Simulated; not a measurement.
# Calculated records

**Migration in Al2ZnS4 (Fd-3m): H turning about S, charge +1**

The cell holds 57 atoms: 16 Al, 8 Zn, 32 S and 1 H. Its edges and angles: a = 9.974 Å, b = 9.974 Å, c = 9.974 Å, α = 90.0°, β = 90.0°, γ = 90.0°. It derives from Al2ZnS4 (space group Fd-3m). Nearest the centre at fractional (0.480, 0.568, 0.568): S26 at 1.41 Å, H57 at 1.55 Å, Al12 at 1.93 Å, S51 at 2.29 Å, Al6 at 2.33 Å, S56 at 2.34 Å, Al1 at 2.35 Å, S33 at 2.75 Å. The cell carries charge +1.

- method: plane-wave PAW DFT, PBEsol; relaxation of all atoms of a defect supercell at fixed charge in a uniform background (and 1 further level or step)
- program: unnamed code
- settings of one run: cutoff 420 eV, 1×1×1 k-mesh, hop length ideal 1.35531 Å
- cost: 3 runs, 3.6 min in all on 8 threads of AMD EPYC 7R43, shared host (the runs of this entry)
- notes: The cell carries charge +1 in a uniform background. One k-point samples the zone, so gaps and level spacings can miss the band edges.
- barrier forward: 0.01 eV
- barrier backward: 0.01 eV
- end less start: 0.00 eV
- hop length: 1.00 Å
- band iterations, as the log counts them: 4

The top of the band lies 0.01 eV above the start and 0.01 eV above the end, which are alike in energy and neighbours. For hydrogen, zero-point energy and tunnelling change the rate much, so no rate follows from this barrier alone.

[Hosts, paths, dates, database ids (printed as entryN), source tags and the programs' standing remarks are cut or masked in the printed files.]
